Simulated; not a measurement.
## Th3P4 (I-43d): phonons and vibrational spectra

The structure is cubic, space group I-43d (No. 220). The conventional cell has a = 8.600 Å, b = 8.600 Å, c = 8.600 Å, α = 90.00°, β = 90.00°, γ = 90.00°. Nearest to Th lie 8 P at 2.94 to 3.01 Å. Nearest to P lie 6 Th at 2.94 to 3.01 Å. Farther neighbours are not listed.

| Property | Result |
| --- | --- |
| method | DFT PBEsol, scalar-relativistic, plane waves, PAW |
| program | unnamed code |
| settings of one run | cutoff 420 eV, 6×6×6 k-mesh, 2×2×2 q-mesh, Gaussian occupations, smearing width 0.01 eV, PAW set soft 2 |
| cost | 4 runs, 1.9 min in all on 1 × NVIDIA H100 80GB HBM3 with 5 threads of AMD EPYC 7R13 (Zen 3), shared host (the runs of this entry) |
| notes | The database entry behind the starting cell is an old determination (1939). The program’s warnings: phonon interpolation lacks quadrupole term. The volume was held at that of the database entry and not relaxed, so the modes belong to a cell under -1.98 GPa at this level. The program warns that the interpolation holds no quadrupole term, so branches close to Γ can be off in this crystal. Spin-orbit coupling is left out, which can matter for the heavy elements here. A phonon run warned that its eigensolver left some bands unconverged in a pass. These are harmonic frequencies at zero temperature: anharmonic shifts, linewidths and thermal expansion are left out. |
| space group after relaxation (within 0.01 Å) | I-43d |
| volume per atom | 22.7 Å³ |
| gap on the k-mesh | 0.168 eV |
| highest optical mode at the zone centre (no LO-TO term) | 293 cm⁻¹ |
| lowest optical zone-centre mode | 80.0 cm⁻¹ |
| lowest mode on the q mesh (acoustic modes at Γ apart) | 59.4 cm⁻¹ |
| highest frequency on the path or at a solved wavevector | 297 cm⁻¹ |
| zero-point energy per atom | 33.4 meV |
| heat capacity at 300 K | 23.2 J/(mol atoms K) |
| vibrational entropy at 300 K | 32.9 J/(mol atoms K) |
| Debye temperature (second moment) | 366 K |
| imaginary modes on the 2×2×2 q mesh | none |

The structure is a minimum as far as tested: no mode is imaginary at the 3 irreducible wavevectors of the 2×2×2 mesh, and the softest away from the acoustic zeros lies at 59 cm⁻¹. Without the field, the optical modes at Γ span 80 to 293 cm⁻¹.

[Hosts, paths, dates, database ids (printed as entryN), source tags and the programs' standing remarks are cut or masked in the printed files.]
